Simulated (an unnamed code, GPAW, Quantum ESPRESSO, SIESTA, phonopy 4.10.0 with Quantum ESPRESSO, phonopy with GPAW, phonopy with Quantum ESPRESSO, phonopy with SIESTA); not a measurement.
## C (Diamond): modes at Γ in several programs

Is this structure of C (Diamond) stable at the zone centre, and do the programs agree?

Calculated with Quantum ESPRESSO 7.5; DFT LDA, scalar-relativistic, plane waves, JTH PAW pseudopotentials (first level).

## Step 1: Set-up

Symmetry: Fd-3m, No. 227, cubic system. Conventional cell: a = 3.567 Å, b = 3.567 Å, c = 3.567 Å, α = 90.00°, β = 90.00°, γ = 90.00°. Nearest to C lie 4 C at 1.54 Å.

## Step 2: A probe with smearing

A cheap run with smearing and empty bands tells whether the crystal has a gap, which sets the smearing width and the k meshes later on.

This step: DFT LDA, scalar-relativistic, plane waves, PAW; PAW set soft_1 (unnamed code).

input.yaml

```yaml
crystal:
  lattice:
    - [-1.78337, 0.0, 1.78337]
    - [0.0, 1.78337, 1.78337]
    - [-1.78337, 1.78337, 0.0]
  atoms:
    - { symbol: C, position: [0.5, 0.5, 0.5] }
    - { symbol: C, position: [0.25, 0.25, 0.25] }
kpoints:
  mp_grid: { grid: [8, 8, 8] }
hamiltonian:
  xc: lda
  pseudopotentials: { kind: paw, paw: { folder: soft_1 }, xc_functional: pbe }
scf:
  occupations: { method: gaussian, width: 0.1 }
output:
  forces: true
  stress: true
  eigenvalues: true
```

Started as:

```
dft run input.yaml --threads 2 --pin off --max-ram 5120MiB --backend cpu --events-out ev --progress --plain --runs-dir out
```

Numbers of over 12 decimals in the logs are rounded to 6 here.

The log of the run:

```text
Engine: dft, aarch64-unknown-linux-gnu
Pseudopotentials: kind: paw
Pseudopotential: C, paw, valence charge 4, recommended cutoff 420 eV (normal), soft_1/C.paw
Functional definition: SPW92
  exchange = slater_x
  correlation = pw_c
Crystal: 2 atoms, lattice volume = 11.344 Å³
Basis set: ecut = 420 eV, 229 PW (Γ)
Bands: 8, of which v1, the nominal top of the filled ones, is band 4 counted from 1 (3 counted from 0)
Symmetry: 48 space group operations
Space group: Fd-3m (ITA 227), of the structure as read, at distance tolerance 2.2e-5 Å
k-points: 29 of 512
Non-local potential: C, projectors of the file, l = 0: 2, l = 1: 2, l = 2: 1
PAW form: soft (Blöchl's): semilocal exchange-correlation on the pseudo side does not see the compensation charge
PAW frozen core: C, regenerated for the run's functional, and the local potential with it (the file was generated under x = pbe(κ = 0.804, μ = 0.219515), c = pbe(β = 0.066725))
[...]
E_ewald      = -347.961363
  E_core_change = 0.125665  (= ΣΔE_core)
  E_smearing   = -0.000000  (= −TS)
  E_closure    = 0.000000  (closes the sum)
  Σ components = -485.975572   (vs F -485.975572, Δ=0.00e0)
--- Forces (eV/Å), atoms counted from 1 ---
  atom   1  C     -0.00000000    -0.00000000    -0.00000000
  atom   2  C      0.00000000    -0.00000000    -0.00000000
  max |Σ_I F_I| component: 2.04e-16 eV/Å
--- Stress (GPa, compression-positive) ---
      -13.191412       0.000000      -0.000000
        0.000000     -13.191412      -0.000000
        0.000000       0.000000     -13.191412
  P = ⅓ Tr σ = -13.1914 GPa (-131.914 kbar)
--- Band table (eV; the first three rows and the last of 29) ---
  k-point 0: bands = ["-8.2429", "13.0937", "13.0937", "13.0937", "18.6328", "18.6328", "18.6328", "26.5699"]
  k-point 1: bands = ["-7.8108", "10.7026", "12.4417", "12.4417", "19.4850", "19.4850", "19.9290", "26.8680"]
  k-point 2: bands = ["-6.5271", "6.5545", "11.3485", "11.3485", "20.8146", "20.8146", "21.2697", "27.6251"]
  k-point 28: bands = ["1.3049", "1.3049", "4.7283", "4.7283", "23.5364", "23.5364", "25.3956", "25.3956"]
[key lines of the parts left out:]
SCF converged after 6 iterations
Free energy (F): -485.975572 eV
Fermi energy:    15.146378 eV
```

Elapsed: 0.26 s, on 2 threads of Arm Neoverse V1, shared host; peak memory 0.22 GiB; 0.39 s of CPU time.

Worked out from the results:

```yaml
pressure: -13.19 GPa
gap_on_the_k_mesh: 4.107 eV
volume_per_atom: 5.672 Å³
```

A gap of 4.1 eV opens on this mesh, so the crystal is taken as an insulator; the start stands at -13 GPa.

## Step 3: Relaxing the cell, Quantum ESPRESSO LDA

A level has its own equilibrium cell, which is sought here; levels that aren't relaxed below take the first one's cell. Plane waves with JTH PAW potentials: the basis doesn't move with the atoms and converges with the cutoff.

This step: DFT LDA, scalar-relativistic, plane waves, JTH PAW pseudopotentials (Quantum ESPRESSO 7.5).

relax.py

```python
import os
import numpy as np
from ase.io import read, write
from ase.calculators.espresso import Espresso, EspressoProfile
from ase.constraints import FixSymmetry
from ase.optimize import BFGS
from ase.filters import FrechetCellFilter

def calculator(label):
    return Espresso(profile=EspressoProfile(command='mpirun -n 2 pw.x -nk 2', pseudo_dir=os.path.abspath('pseudo')), directory=label,
                    pseudopotentials={'C': 'C.upf'}, kpts=(10, 10, 10),
                    input_data=dict(ecutwfc=68.0, ecutrho=340.0, occupations='smearing', smearing='gaussian', degauss=0.002, conv_thr=1e-10,
                                    mixing_beta=0.7, electron_maxstep=200, tprnfor=True, tstress=True))

atoms = read('POSCAR')
atoms.set_constraint(FixSymmetry(atoms, symprec=1e-3))
atoms.calc = calculator('relax')
opt = BFGS(FrechetCellFilter(atoms), trajectory='relax.traj')
if not opt.run(fmax=0.002, steps=80):
    raise RuntimeError('relaxation not converged')
print('cell', atoms.cell.cellpar().round(4), 'volume per atom', round(atoms.get_volume() / len(atoms), 4))
```

POSCAR

```
C 
 1.0000000000000000
    -1.7833699999999999    0.0000000000000000    1.7833699999999999
     0.0000000000000000    1.7833699999999999    1.7833699999999999
    -1.7833699999999999    1.7833699999999999    0.0000000000000000
 C  
   2
Direct
  0.5000000000000000  0.5000000000000000  0.4999999999999999
  0.2500000000000000  0.2500000000000000  0.2500000000000000
```

Started as:

```
python relax.py
```

The log of the run:

```text
[clock times left out]
Step          Energy          fmax
BFGS:    0     -484.976285        0.494638
BFGS:    1     -484.985030        0.331630
BFGS:    2     -484.992006        0.008996
BFGS:    3     -484.992011        0.000167
cell [ 2.4956  2.4956  2.4956 60.     60.     60.    ] volume per atom 5.4955
```

Relaxation path:

```tsv
step	energy less that of the first step (eV)	volume (Å³)
1	0.0000	11.34
2	-0.0087	11.22
3	-0.0157	10.98
4	-0.0157	10.99
```

```tsv
conventional cell, symmetrised	before	after	change
a (Å)	3.567	3.529	-1.0 %
b (Å)	3.567	3.529	-1.0 %
c (Å)	3.567	3.529	-1.0 %
volume (Å³/atom)	5.67	5.50	-3.1 %
```

Final coordinates:

```
C
1.0
    -1.76469    0.00000    1.76469
     0.00000    1.76469    1.76469
    -1.76469    1.76469    0.00000
C
2
Direct
  0.50000 0.50000 0.50000
  0.25000 0.25000 0.25000
```

Worked out from the results:

| Quantity | Value |
| --- | --- |
| volume per atom | 5.495 Å³ |

The cutoff is raised for this step, since the stress converges more slowly than the forces and a low one would shrink the cell.

## Step 4: Forces on displaced atoms, Quantum ESPRESSO LDA (own cell)

At the zone centre all cells move alike, so single atoms of the unit cell are moved, by 0.03 Å along the few directions that symmetry leaves unlike.

forces.py

```python
import os
import numpy as np
from ase.io import read, write
from ase.calculators.espresso import Espresso, EspressoProfile
from glob import glob

def calculator(label):
    return Espresso(profile=EspressoProfile(command='mpirun -n 2 pw.x -nk 2', pseudo_dir=os.path.abspath('pseudo')), directory=label,
                    pseudopotentials={'C': 'C.upf'}, kpts=(10, 10, 10),
                    input_data=dict(ecutwfc=50.0, ecutrho=250.0, occupations='smearing', smearing='gaussian', degauss=0.002, conv_thr=1e-10,
                                    mixing_beta=0.7, electron_maxstep=200, tprnfor=True, tstress=False))

forces = []
for name in sorted(glob('POSCAR-*')):
    atoms = read(name, format='vasp')
    atoms.calc = calculator(name.replace('POSCAR', 'disp'))
    forces.append(atoms.get_forces())
    print(name, 'energy', round(atoms.get_potential_energy(), 6), 'eV  largest force', round(float(abs(forces[-1]).max()), 5), 'eV/A', flush=True)
np.save('forces.npy', np.array(forces))
```

POSCAR

```
C 
 1.0000000000000000
    -1.7646874000000001    0.0000000000000000    1.7646873999999997
     0.0000000000000000    1.7646874000000008    1.7646874000000001
    -1.7646874000000006    1.7646874000000012    0.0000000000000000
 C  
   2
Direct
  0.5000000000000000  0.5000000000000000  0.5000000000000000
  0.2500000000000000  0.2500000000000000  0.2500000000000000
```

displace.py

```python
import phonopy
from phonopy.interface.calculator import read_crystal_structure, write_supercells_with_displacements

cell, info = read_crystal_structure('POSCAR', interface_mode='vasp')
ph = phonopy.Phonopy(cell, supercell_matrix=[1, 1, 1], primitive_matrix='P')
ph.generate_displacements(distance=0.03)
write_supercells_with_displacements('vasp', ph.supercell, ph.supercells_with_displacements)
ph.save('phonopy_disp.yaml')
print(len(ph.supercells_with_displacements), 'displaced supercells of', len(ph.supercell), 'atoms')
```

Started as:

```
python displace.py
python forces.py
```

The log of the run:

```text
POSCAR-001 energy -484.96685 eV  largest force 0.82202 eV/A
```

The largest force component is 0.82 eV/Å. The forces are taken at 50 Ry, well under the cutoff of the relaxation, so they carry a larger basis error.

## Step 5: From forces to phonons, Quantum ESPRESSO LDA (own cell)

Forces over shifts give the constants, symmetry fills in the rest, and the drift of the forces is removed so that the acoustic modes vanish at Γ.

phonons.py

```python
import numpy as np
import phonopy

ph = phonopy.load('phonopy_disp.yaml', produce_fc=False, is_nac=False)
f = np.load('forces.npy')
ph.forces = f - f.mean(axis=1, keepdims=True)
ph.produce_force_constants()
ph.symmetrize_force_constants()
ph.run_qpoints([[0, 0, 0]])
print('THz', np.round(ph.qpoints.frequencies[0], 3))
ph.set_irreps([0, 0, 0], degeneracy_tolerance=0.05)
ph.show_irreps()
```

Started as:

```
python phonons.py
```

The log of the run:

```text
THz [-0.     0.     0.    39.712 39.712 39.712]

-------------------------------
  Irreducible representations
-------------------------------
q-point: [0. 0. 0.]
Point group: m-3m
Point group at q-point: m-3m

Original rotation matrices:

     1         2         3         4         5         6
 --------  --------  --------  --------  --------  --------
  1  0  0   1  1  1   0  1  0   0  0 -1   0  0  1  -1  0  0
  0  1  0   0  0 -1   1  0  0   1  1  1  -1 -1 -1   0 -1  0
  0  0  1  -1  0  0  -1 -1 -1   0 -1  0   1  0  0   1  1  1

     7         8         9        10        11        12
 --------  --------  --------  --------  --------  --------
 -1 -1 -1   0 -1  0   0  0  1  -1  0  0  -1 -1 -1   0 -1  0
  0  0  1  -1  0  0   0  1  0   0  0 -1   1  0  0   1  1  1
  0  1  0   0  0 -1  -1 -1 -1   0 -1  0   0  0  1  -1  0  0

    13        14        15        16        17        18
 --------  --------  --------  --------  --------  --------
  1  0  0   1  1  1   0  1  0   0  0 -1  -1 -1 -1   0 -1  0
 -1 -1 -1   0 -1  0   0  0  1  -1  0  0   0  1  0   0  0 -1
  0  1  0   0  0 -1   1  0  0   1  1  1   1  0  0   1  1  1

    19        20        21        22        23        24
 --------  --------  --------  --------  --------  --------
  0  0  1  -1  0  0   0  1  0   0  0 -1   1  0  0   1  1  1
  1  0  0   1  1  1  -1 -1 -1   0 -1  0   0  0  1  -1  0  0
  0  1  0   0  0 -1   0  0  1  -1  0  0  -1 -1 -1   0 -1  0

    25        26        27        28        29        30
 --------  --------  --------  --------  --------  --------
 -1  0  0  -1 -1 -1   0 -1  0   0  0  1   0  0 -1   1  0  0
  0 -1  0   0  0  1  -1  0  0  -1 -1 -1   1  1  1   0  1  0
  0  0 -1   1  0  0   1  1  1   0  1  0  -1  0  0  -1 -1 -1

    31        32        33        34        35        36
 --------  --------  --------  --------  --------  --------
  1  1  1   0  1  0   0  0 -1   1  0  0   1  1  1   0  1  0
[...]
37        38        39        40        41        42
 --------  --------  --------  --------  --------  --------
[...]
43        44        45        46        47        48
 --------  --------  --------  --------  --------  --------
[...]
Transformation matrix:

-0.500  0.000 -0.500
 0.000  0.500  0.500
 0.500  0.500  0.000

Rotation matrices after transformation matrix:

     E        C4       C4^2       C4       C4^2       C2
 --------  --------  --------  --------  --------  --------
[...]
C4^2       C2        C3        C2        C3        C4
 --------  --------  --------  --------  --------  --------
[...]
C3        C2        C3        C4        C3        C4
 --------  --------  --------  --------  --------  --------
[...]
C3        C2        C3        C2        C3        C4
 --------  --------  --------  --------  --------  --------
[...]
i        S4        sgh       S4        sgh       sgd
 --------  --------  --------  --------  --------  --------
[...]
sgh       sgd       S6        sgd       S6        S4
 --------  --------  --------  --------  --------  --------
[...]
0 -1  0  -1  0  0  -1  0  0   0  1  0   1  0  0   0 -1  0
  0  0  1   0  0  1   0 -1  0  -1  0  0   0  1  0   1  0  0

    S6        sgd       S6        S4        S6        S4
 --------  --------  --------  --------  --------  --------
  0  0  1   0  0  1   0  0  1   0  0  1   0 -1  0  -1  0  0
 -1  0  0   0  1  0   1  0  0   0 -1  0   0  0 -1   0  0 -1
  0  1  0   1  0  0   0 -1  0  -1  0  0  -1  0  0   0  1  0

    S6        sgd       S6        sgd       S6        S4
 --------  --------  --------  --------  --------  --------
  0  1  0   1  0  0   0  1  0   1  0  0   0 -1  0  -1  0  0
  0  0 -1   0  0 -1   0  0  1   0  0  1   0  0  1   0  0  1
  1  0  0   0 -1  0  -1  0  0   0  1  0   1  0  0   0 -1  0

Character table:

  1 (   0.000): T1u
    ( 3,   0.0) ( 1,   0.0) ( 1, 180.0) ( 1,   0.0) ( 1, 180.0) ( 1, 180.0)
    ( 1, 180.0) ( 1, 180.0) ( 0,   0.0) ( 1, 180.0) ( 0,   0.0) ( 1,   0.0)
    ( 0,   0.0) ( 1, 180.0) ( 0,   0.0) ( 1,   0.0) ( 0,   0.0) ( 1,   0.0)
    ( 0,   0.0) ( 1, 180.0) ( 0,   0.0) ( 1, 180.0) ( 0,   0.0) ( 1,   0.0)
    ( 3, 180.0) ( 1, 180.0) ( 1,   0.0) ( 1, 180.0) ( 1,   0.0) ( 1,   0.0)
    ( 1,   0.0) ( 1,   0.0) ( 0,   0.0) ( 1,   0.0) ( 0,   0.0) ( 1, 180.0)
    ( 0,   0.0) ( 1,   0.0) ( 0,   0.0) ( 1, 180.0) ( 0,   0.0) ( 1, 180.0)
    ( 0,   0.0) ( 1,   0.0) ( 0,   0.0) ( 1,   0.0) ( 0,   0.0) ( 1, 180.0)

  4 (  39.712): T2g
    ( 3,   0.0) ( 1, 180.0) ( 1, 180.0) ( 1, 180.0) ( 1, 180.0) ( 1,   0.0)
    ( 1, 180.0) ( 1,   0.0) ( 0,   0.0) ( 1,   0.0) ( 0,   0.0) ( 1, 180.0)
    ( 0,   0.0) ( 1,   0.0) ( 0,   0.0) ( 1, 180.0) ( 0,   0.0) ( 1, 180.0)
    ( 0,   0.0) ( 1,   0.0) ( 0,   0.0) ( 1,   0.0) ( 0,   0.0) ( 1, 180.0)
    ( 3,   0.0) ( 1, 180.0) ( 1, 180.0) ( 1, 180.0) ( 1, 180.0) ( 1,   0.0)
    ( 1, 180.0) ( 1,   0.0) ( 0,   0.0) ( 1,   0.0) ( 0,   0.0) ( 1, 180.0)
    ( 0,   0.0) ( 1,   0.0) ( 0,   0.0) ( 1, 180.0) ( 0,   0.0) ( 1, 180.0)
    ( 0,   0.0) ( 1,   0.0) ( 0,   0.0) ( 1,   0.0) ( 0,   0.0) ( 1, 180.0)
```

Worked out from the results:

| Property | Result |
| --- | --- |
| highest optical zone-centre mode (no LO-TO term) | 1325 cm⁻¹ |
| lowest optical zone-centre mode | 1325 cm⁻¹ |

No LO-TO term; unit eigenvectors of the mass-weighted matrix. Modes at Γ:

```tsv
mode	frequency (cm⁻¹)	symmetry
1	0.0	T1u
2	0.0	T1u
3	0.0	T1u
4	1324.6	T2g
5	1324.6	T2g
6	1324.6	T2g
```

Displacements in mode 5 (1324.6 cm⁻¹), the largest set to 1:
```
C1   1.00 -0.05  0.52
C2  -1.00  0.05 -0.52
```

The lowest optical mode at Γ lies at 1325 cm⁻¹.

## Step 6: Relaxing the cell, GPAW LDA

A level has its own equilibrium cell, which is sought here; levels that aren't relaxed below take the first one's cell. Plane waves don't move with the atoms and converge with the cutoff; the PAW setups add fixed atomic parts.

This step: DFT LDA, scalar-relativistic, plane waves, GPAW PAW setups (GPAW 26.7.0).

relax.py

```python
import os
import numpy as np
from ase.io import read, write
from gpaw import GPAW, PW, FermiDirac
from ase.constraints import FixSymmetry
from ase.optimize import BFGS
from ase.filters import FrechetCellFilter

def calculator(label):
    return GPAW(mode=PW(850), xc='LDA', kpts={'size': (10, 10, 10), 'gamma': True}, occupations=FermiDirac(0.01),
                convergence={'forces': 1e-4, 'density': 1e-7}, maxiter=200, txt=label + '.txt')

atoms = read('POSCAR')
atoms.set_constraint(FixSymmetry(atoms, symprec=1e-3))
atoms.calc = calculator('relax')
opt = BFGS(FrechetCellFilter(atoms), trajectory='relax.traj')
if not opt.run(fmax=0.002, steps=80):
    raise RuntimeError('relaxation not converged')
print('cell', atoms.cell.cellpar().round(4), 'volume per atom', round(atoms.get_volume() / len(atoms), 4))
```

POSCAR is that of step 4.

Started as:

```
mpirun -n 2 gpaw python relax.py
```

The log of the run:

```text
[clock times left out]
Step          Energy          fmax
BFGS:    0      -20.295090        0.020402
BFGS:    1      -20.295119        0.013330
BFGS:    2      -20.295207        0.000023
cell [ 2.4967  2.4967  2.4967 60.     60.     60.    ] volume per atom 5.5024
cell [ 2.4967  2.4967  2.4967 60.     60.     60.    ] volume per atom 5.5024
```

Little changed from the start: no atom moved by 0.005 Å and no cell edge by 0.1 %.

Worked out from the results:

| Property | Result |
| --- | --- |
| volume per atom | 5.502 Å³ |

Its volume is 0.1 % above that of the first level. The cutoff is raised for this step, since the stress converges more slowly than the forces and a low one would shrink the cell.

## Step 7: Displaced cells, GPAW LDA (own cell)

forces.py

```python
import os
import numpy as np
from ase.io import read, write
from gpaw import GPAW, PW, FermiDirac
from glob import glob
from ase.parallel import parprint, world

def calculator(label):
    return GPAW(mode=PW(650), xc='LDA', kpts={'size': (10, 10, 10), 'gamma': True}, occupations=FermiDirac(0.01),
                convergence={'forces': 1e-4, 'density': 1e-7}, maxiter=200, txt=label + '.txt')

forces = []
for name in sorted(glob('POSCAR-*')):
    atoms = read(name, format='vasp')
    atoms.calc = calculator(name.replace('POSCAR', 'disp'))
    forces.append(atoms.get_forces())
    parprint(name, 'energy', round(atoms.get_potential_energy(), 6), 'eV  largest force', round(float(abs(forces[-1]).max()), 5), 'eV/A', flush=True)
if world.rank == 0:
    np.save('forces.npy', np.array(forces))
```

POSCAR

```
C 
 1.0000000000000000
    -1.7654293999999993    0.0000000000000000    1.7654293999999997
     0.0000000000000000    1.7654294000000004    1.7654293999999990
    -1.7654293999999993    1.7654294000000010    0.0000000000000000
 C  
   2
Direct
  0.4999999999999999  0.5000000000000001  0.5000000000000000
  0.2500000000000000  0.2500000000000001  0.2500000000000000
```

displace.py is that of step 4.

Started as:

```
python displace.py
mpirun -n 2 gpaw python forces.py
```

The log of the run:

```text
POSCAR-001 energy -20.257444 eV  largest force 0.82394 eV/A
```

Worked out from the results:

* net force left over, by displaced cell: 0 eV/Å

The largest force component is 0.82 eV/Å. The forces are taken at 650 eV, well under the cutoff of the relaxation, so they carry a larger basis error.

[end of part 1 of 2]

[Host names and launcher messages were left out of these logs when they were recorded.]

[Logs are printed without paths, hosts, clocks, repeated set-up lines and the standing remarks that a program may print on its own settings, such as how far it seeks lower states.]

[Hosts, paths, dates, database ids (printed as entryN), source tags and the programs' standing remarks are cut or masked in the printed files.]
